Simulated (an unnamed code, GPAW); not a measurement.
## HgI2 (model structure): what the settings do to the optical spectrum

Settings are changed, step by step, from a base run on HgI2 (model structure). The cell was made here by substitution or stacking, whether or not such a phase is known. The cell is first relaxed with the unnamed code.

Method: DFT, PBE, plane-wave PAW (GPAW data sets), scalar-relativistic, RPA, optical limit, in GPAW 26.7.0.

### 1. Starting point

The cell holds 3 atoms: 1 Hg and 2 I. Its edges and angles: a = 4.240 Å, b = 4.240 Å, c = 30.469 Å, α = 90.0°, β = 90.0°, γ = 60.0°. All Cd replaced by Hg in a single layer of CdI2. Vacuum lies along c. The height across the vacuum is the one that the program set for its solve, not the one typed.

### 2. Relaxation

Spectra hang on bond lengths, so the cell is first brought to its minimum.

This step: DFT, PBE, plane-wave PAW, default files, scalar-relativistic, relaxation (unnamed code).

The input, input.yaml:

```yaml
crystal:
  lattice:
    - [4.2395461628, 0.0, 0.0]
    - [2.1197730814, 3.6715546775, 0.0]
    - [0.0, 0.0, 19.42214369]
  atoms:
    - { symbol: Hg, position: [0.0, 0.0, 0.5] }
    - { symbol: I, position: [0.6666666667, 0.6666666667, 0.41415565] }
    - { symbol: I, position: [0.3333333333, 0.3333333333, 0.58584435] }
  periodic: [true, true, false]
kpoints:
  mp_grid: { grid: [6, 6, 1] }
scf:
  occupations: { method: fermi_dirac, width: 0.05 }
hamiltonian:
  xc: pbe
output:
  forces: true
  stress: true
  write_density: true
  write_potential: true
  elf: true
  volumetric_format: npy
relax:
  f_tol: 0.02
  max_steps: 50
  cell: {}
```

Launch:

```
> dft run input.yaml --threads 1 --pin off --max-ram 4096MiB --backend cpu --events-out ev --progress --plain --runs-dir out
```

Numbers of over 12 decimals in the logs are rounded to 6 here.

Log:

```text
[...]
F+E_penalty+E_count = -28839.96029555 eV   max|allowed force component| = 2.252e-3 eV/Å   (the final SCF, on the basis selected at the relaxed cell)
  cell:  # Å, volume = 505.1539 Å³
    - [4.375388, 0.0, 0]
    - [2.187694, 3.789197, 0]
    - [0, 0, 30.469125]
  atoms:
    - { symbol: Hg, position: [0, 0, 0.318718] }
    - { symbol: I, position: [0.666667, 0.666667, 0.261621] }
    - { symbol: I, position: [0.333333, 0.333333, 0.375816] }
[key lines of the parts left out:]
SCF converged after 8 iterations
Free energy (F): -28839.960296 eV
Fermi energy:    -5.477076 eV
P = ½ c Tr σ = 0.0156 N/m
```

The job ended after 41 s (1 thread of Arm Neoverse V2, shared host; peak memory 0.62 GiB).

With the open boundary the program solves in a cell lengthened to 30.5 Å along the normal; volumes below are of that cell.

Relaxation path:

```
step  energy less that of the first step (eV)  largest force component (eV/Å)  volume (Å³)
   1                                   0.0000                          0.6881       474.27
   2                                  -0.0778                          0.3221       483.29
   3                                  -0.1128                          0.0641       491.51
   4                                  -0.1188                          0.0240       500.07
   5                                  -0.1198                          0.0022       505.15
  6*                                  -0.1207                          0.0023       505.15
```

Relaxation steps marked * repeat the geometry before them on a plane-wave basis chosen anew for their cell, so energy and pressure can jump there.

Forces are held to the 12 operations that the run works with; a distortion that breaks them can't arise in this run.

```
cell as run  before  after  change
      a (Å)   4.240  4.375  +3.2 %
      b (Å)   4.240  4.375  +3.2 %
```

The atoms that moved most (Å, along periodic axes as changes of fractional coordinates times the final cell, across vacuum about the mean position):

```
atom     dx     dy      dz  length
  I2  0.000  0.000  -0.072   0.072
  I3  0.000  0.000   0.072   0.072
```

Final coordinates:

```xyz
3
Lattice="4.3754 0.0000 0.0000 2.1877 3.7892 0.0000 0.0000 0.0000 30.4691" Properties=species:S:1:pos:R:3
Hg    0.0000    0.0000    9.7111
I     4.3754    2.5261    7.9714
I     2.1877    1.2631   11.4508
```

The relaxation ends with a largest force component of 0.0023 eV/Å.

### 3. Ground state

The self-consistent density comes first; it also tells whether there is a gap, which decides the occupations and the need for a Drude term.

This step: DFT, PBE, plane-wave PAW (GPAW data sets), scalar-relativistic, ground state (GPAW 26.7.0).

The cell differs from the one that the last finished run ended in (c 30.469 → 19.422 Å).

The input, gs.py:

```python
from ase import Atoms
from ase.dft.bandgap import bandgap
from gpaw import GPAW, PW, FermiDirac

atoms = Atoms(['Hg', 'I', 'I'],
              cell=[[4.375387554177, 0.000000000000, 0.000000000000],
                    [2.187693777089, 3.789196773320, 0.000000000000],
                    [0.000000000000, 0.000000000000, 19.422143690000]],
              scaled_positions=[[1.000000000000, 1.000000000000, 0.500000000000],
                                [0.666666666667, 0.666666666667, 0.410425972200],
                                [0.333333333333, 0.333333333333, 0.589574027800]],
              pbc=[True, True, False])
atoms.calc = GPAW(mode=PW(400), xc='PBE', kpts={'size': (6, 6, 1), 'gamma': True},
                  occupations=FermiDirac(0.05), maxiter=150, txt='gs.txt')
print('energy (eV)', atoms.get_potential_energy())
print('Fermi level (eV)', atoms.calc.get_fermi_level())
print('valence electrons', atoms.calc.get_number_of_electrons())
print('gap (eV)', bandgap(atoms.calc, output=None)[0])
print('direct gap (eV)', bandgap(atoms.calc, direct=True, output=None)[0])
atoms.calc.write('gs.gpw')
```

Launch:

```
> OMP_NUM_THREADS=1 python gs.py
```

Log:

```text
__  _  _
 | _ |_)|_||  |
 |__||  | ||/\| - 26.7.0

Versions:
  Python: 3.12.14
  ASE:    3.29.0
  Numpy:  2.5.5
  Scipy:  1.18.1
  Libxc:  7.0.0

Input parameters:
  mode=PW(ecut=400.0),
  kpts=MonkhorstPack(size=(6, 6, 1), gamma=True),
  maxiter=150,
  occupations=Occupations(name='fermi-dirac', width=0.05, fixmagmom=False),
  xc=XC(name='PBE')

Diagonalizing LCAO Hamiltonian
Converting LCAO to pw mode

       I
[...]
|         18 |         3.054 |     0.000 |
|         19 |         3.054 |     0.000 |

Gap: 1.516 eV
Transition (v -> c):
  (s=0, k=0, n=15, [0.00, 0.00, 0.00]) -> (s=0, k=6, n=16, [0.50, 0.50, 0.00])
Direct/indirect transitions are different
Direct gap: 1.680 eV
Transition at: (s=0, k=6, n=15, [0.50, 0.50, 0.00])
vacuum-level: 3.100  # V

--- standard output ---
energy (eV) -4.638455
Fermi level (eV) -2.353751
valence electrons 32.0
gap (eV) 1.515860
direct gap (eV) 1.679931
[key lines of the parts left out:]
Converged in 15 steps
Free energy:      -4.638455
dipole moment: (-7.451693, 12.906845, 0.000172)  # |e|*Ang
```

This step gave:

| Item | Value |
| --- | --- |
| energy | -4.638 eV |
| Fermi energy | -2.354 eV |
| gap on the k-mesh | 1.516 eV |
| direct gap on the mesh | 1.680 eV |
| electrons | 32 |

There is a gap, 1.52 eV on this mesh (points off the mesh can give less), so no carriers' term is needed.

### 4. Bands for the response

At the fixed density, many empty bands are solved on the mesh of the response, since the spectrum sums over them.

This step: DFT, PBE, plane-wave PAW (GPAW data sets), scalar-relativistic, bands at fixed density (GPAW 26.7.0).

The input, nscf.py:

```python
from ase.dft.bandgap import bandgap
from gpaw import GPAW, FermiDirac

calc = GPAW('gs.gpw').fixed_density(kpts={'size': (18, 18, 1), 'gamma': True}, nbands=69, convergence={'bands': 63},
                                    occupations=FermiDirac(0.001), txt='nscf.txt')
print('gap (eV)', bandgap(calc, output=None)[0])
print('direct gap (eV)', bandgap(calc, direct=True, output=None)[0])
print('top band over the Fermi level (eV)', min(calc.get_eigenvalues(kpt=k)[62] for k in range(len(calc.get_ibz_k_points()))) - calc.get_fermi_level())
calc.write('full.gpw', mode='all')
```

Launch:

```
> OMP_NUM_THREADS=1 python nscf.py
```

Log:

```text
Diagonalizing LCAO Hamiltonian
Converting LCAO to pw mode
convergence criteria:
- Maximum integral of absolute [eigenst]ate change: 4e-08 eV^2 / valence electron
maximum number of iterations: 150

SCF iterations
|iter     |      energy | eigst |  dens |
|iter:   1||             | +3.47 |       |
|iter:   2||             | +2.09 |       |
|iter:   3||             | +1.07 |       |
[...]
|iter:  18||             | -6.97 |       |
|iter:  19||             | -7.20 |       |
|iter:  20||             | -7.42c|       |
SCF steps: 20
  __  _  _
 | _ |_)|_||  |
 |__||  | ||/\| - 26.7.0

Versions:
  Python: 3.12.14
  ASE:    3.29.0
  Numpy:  2.5.5
  Scipy:  1.18.1
  Libxc:  7.0.0

Input parameters:
  mode=PW(ecut=400.0),
  convergence={'bands': 63},
  gpts=array([21, 21, 90]),
  kpts=MonkhorstPack(size=(18, 18, 1), gamma=True),
  maxiter=150,
  nbands=69,
  occupations=Occupations(name='fermi-dirac', width=0.001, fixmagmom=False),
  parallel={},
  xc=XC(name='PBE')

--- standard output ---
gap (eV) 1.515860
direct gap (eV) 1.679931
top band over the Fermi level (eV) 17.022266
```

### 5. Dielectric function, RPA

Local fields let the induced charge screen the field inside the cell, which as a rule lowers ε, most along directions where the density is uneven.

This step: DFT, PBE, plane-wave PAW (GPAW data sets), scalar-relativistic, RPA, optical limit (GPAW 26.7.0).

The input, df.py:

```python
from gpaw.response.df import DielectricFunction

df = DielectricFunction('full.gpw', frequencies={'type': 'nonlinear', 'domega0': 0.03, 'omega2': 8},
                        ecut=50,
                        eta=0.1,
                        nbands=63,
                        truncation='2D',
                        txt='df.txt')
for direction in ['x', 'z']:
    df.get_polarizability(xc='RPA', direction=direction, filename=f'df_{direction}.csv')
```

Launch:

```
> OMP_NUM_THREADS=1 python df.py
```

Log:

```text
Using integrator: PointIntegrator
NonLinearFrequencyDescriptor(from 0.000 to 82.780 eV, 523 points)
Nonperiodic BCs:  [False False  True]
Using integrator: PointIntegrator
NonLinearFrequencyDescriptor(from 0.000 to 82.780 eV, 523 points)
Nonperiodic BCs:  [False False  True]

Calculating chi0 body with:
    Ground state adapter containing:
    Number of spins: 1
    Number of kpoints: 324
    Number of irreducible kpoints: 37
    Number of completely occupied states: 16
    Number of partially occupied states: 16

    Linear response parametrization:
    q_c: [0.0, 0.0, 0.0]
[...]
Calculating chi0 optical extensions with:
    Ground state adapter containing:
    Number of spins: 1
    Number of kpoints: 324
    Number of irreducible kpoints: 37
    Number of completely occupied states: 16
    Number of partially occupied states: 16

    Linear response parametrization:
    Number of frequency points: 523
    Planewave cutoff: 50.0
    Number of bands: 63
    Number of planewaves: 269
    Broadening (eta): 0.1
Integrating chi0 head and wings.

Symmetries of q_c:
    Direct symmetries (Uq -> q): 12
    Indirect symmetries (TUq -> q): 0
In total 12 allowed symmetries.

37 groups of equivalent kpoints. 88.580247% reduction.

Integral kind: spectral function wings
```

This step gave:

* static polarisability along x: 2.864 Å
* strongest absorbance peak: 5.268 eV
* peak absorbance: 13.37 %

The absorbance of the free sheet, E ∥ x has structure finer than the step of the table below, so its rows give means over 0.5 eV, whole bins alone (the curve runs from 0 to 17.0 eV). Peaks (eV: height): 3.10: 11.1, 4.38: 7.89, 5.27: 13.4, 5.66: 9.38, 6.66: 10.9, 8.58: 8.39.

Values under the direct gap are tails of Lorentzian lines. Table of absorbance of the free sheet, E ∥ x by photon energy; means over each step:

```
photon energy (eV)  absorbance of the free sheet, E ∥ x (%)
               0.5                                  0.00725
               1.0                                   0.0332
               1.5                                    0.123
               2.0                                    0.710
               2.5                                     3.53
               3.0                                     8.01
               3.5                                     7.68
               4.0                                     5.95
               4.5                                     5.78
               5.0                                     7.69
               5.5                                     9.59
               6.0                                     7.04
               6.5                                     10.2
               7.0                                     9.31
               7.5                                     7.93
               8.0                                     5.76
               8.5                                     7.85
               9.0                                     7.27
               9.5                                     5.91
              10.0                                     5.83
              10.5                                     5.94
              11.0                                     5.54
              11.5                                     5.03
              12.0                                     5.04
              12.5                                     5.29
              13.0                                     4.58
              13.5                                     4.11
              14.0                                     4.31
              14.5                                     4.14
              15.0                                     3.80
              15.5                                     3.68
              16.0                                     3.47
              16.5                                     3.55
```

### 6. Tetrahedron sum

Tetrahedron integration interpolates energies linearly between mesh points.

Changes to df.py since step 5:

```diff
@@ -7,4 +7,5 @@
                         truncation='2D',
+                        integrationmode='tetrahedron integration',
                         txt='df.txt')
-for direction in ['x', 'z']:
+for direction in ['x']:
     df.get_polarizability(xc='RPA', direction=direction, filename=f'df_{direction}.csv')
```

Launch:

```
> OMP_NUM_THREADS=1 python df.py
```

Log:

```text
Using integrator: TetrahedronIntegrator
NonLinearFrequencyDescriptor(from 0.000 to 82.780 eV, 523 points)
Nonperiodic BCs:  [False False  True]
Using integrator: TetrahedronIntegrator
NonLinearFrequencyDescriptor(from 0.000 to 82.780 eV, 523 points)
Nonperiodic BCs:  [False False  True]

Calculating chi0 body with:
    Ground state adapter containing:
    Number of spins: 1
    Number of kpoints: 324
    Number of irreducible kpoints: 37
    Number of completely occupied states: 16
    Number of partially occupied states: 16

    Linear response parametrization:
[...]
37 groups of equivalent kpoints. 88.580247% reduction.

Calculating chi0 optical extensions with:
    Ground state adapter containing:
    Number of spins: 1
    Number of kpoints: 324
    Number of irreducible kpoints: 37
    Number of completely occupied states: 16
    Number of partially occupied states: 16

    Linear response parametrization:
    Number of frequency points: 523
    Planewave cutoff: 50.0
    Number of bands: 63
    Number of planewaves: 269
    Broadening (eta): 0.1
Integrating chi0 head and wings.

Symmetries of q_c:
    Direct symmetries (Uq -> q): 12
    Indirect symmetries (TUq -> q): 0
In total 12 allowed symmetries.

37 groups of equivalent kpoints. 88.580247% reduction.
```

This step gave:

```
static polarisability along x : 2.853 Å
strongest absorbance peak     : 5.247 eV
peak absorbance               : 12.25 %
```

The tetrahedron sum gives smoother curves; where it departs from the point sum, at least one of the two isn't converged on this mesh.

The absorbance of the free sheet has structure finer than the step of the table below, so its rows give means over 0.5 eV, whole bins alone (the curve runs from 0 to 17.0 eV). Peaks (eV: height): base run 3.10: 11.1, 4.38: 7.89, 5.27: 13.4, 5.66: 9.38, 6.66: 10.9, 8.58: 8.39; tetrahedron sum 3.14: 11.2, 4.38: 7.97, 5.27: 12.2, 6.49: 11.3, 8.64: 8.21.

The runs together. Table of absorbance of the free sheet by photon energy; means over each step:

```
photon energy (eV)  base run (%)  tetrahedron sum (%)
               0.5       0.00725              0.00712
               1.0        0.0332               0.0325
               1.5         0.123                0.117
               2.0         0.710                0.681
               2.5          3.53                 3.50
               3.0          8.01                 7.77
               3.5          7.68                 7.82
               4.0          5.95                 6.03
               4.5          5.78                 5.94
               5.0          7.69                 7.24
               5.5          9.59                 9.57
               6.0          7.04                 7.33
               6.5          10.2                 10.5
               7.0          9.31                 9.36
               7.5          7.93                 8.17
               8.0          5.76                 5.65
               8.5          7.85                 7.31
               9.0          7.27                 7.49
               9.5          5.91                 6.01
              10.0          5.83                 6.03
              10.5          5.94                 6.02
              11.0          5.54                 5.63
              11.5          5.03                 5.18
              12.0          5.04                 5.19
              12.5          5.29                 5.42
              13.0          4.58                 4.72
              13.5          4.11                 4.22
              14.0          4.31                 4.47
              14.5          4.14                 4.10
              15.0          3.80                 3.90
              15.5          3.68                 3.54
              16.0          3.47                 3.42
              16.5          3.55                 3.51
```

The static polarisability goes from 2.86 to 2.85 Å and the strongest peak goes from 5.27 to 5.25 eV.

[end of part 1 of 2]

[Machine, clock and banner lines and Python warnings are left out of the logs.]

[Logs are printed without paths, hosts, clocks, repeated set-up lines and the standing remarks that a program may print on its own settings, such as how far it seeks lower states.]

[Hosts, paths, dates, database ids (printed as entryN), source tags and the programs' standing remarks are cut or masked in the printed files.]
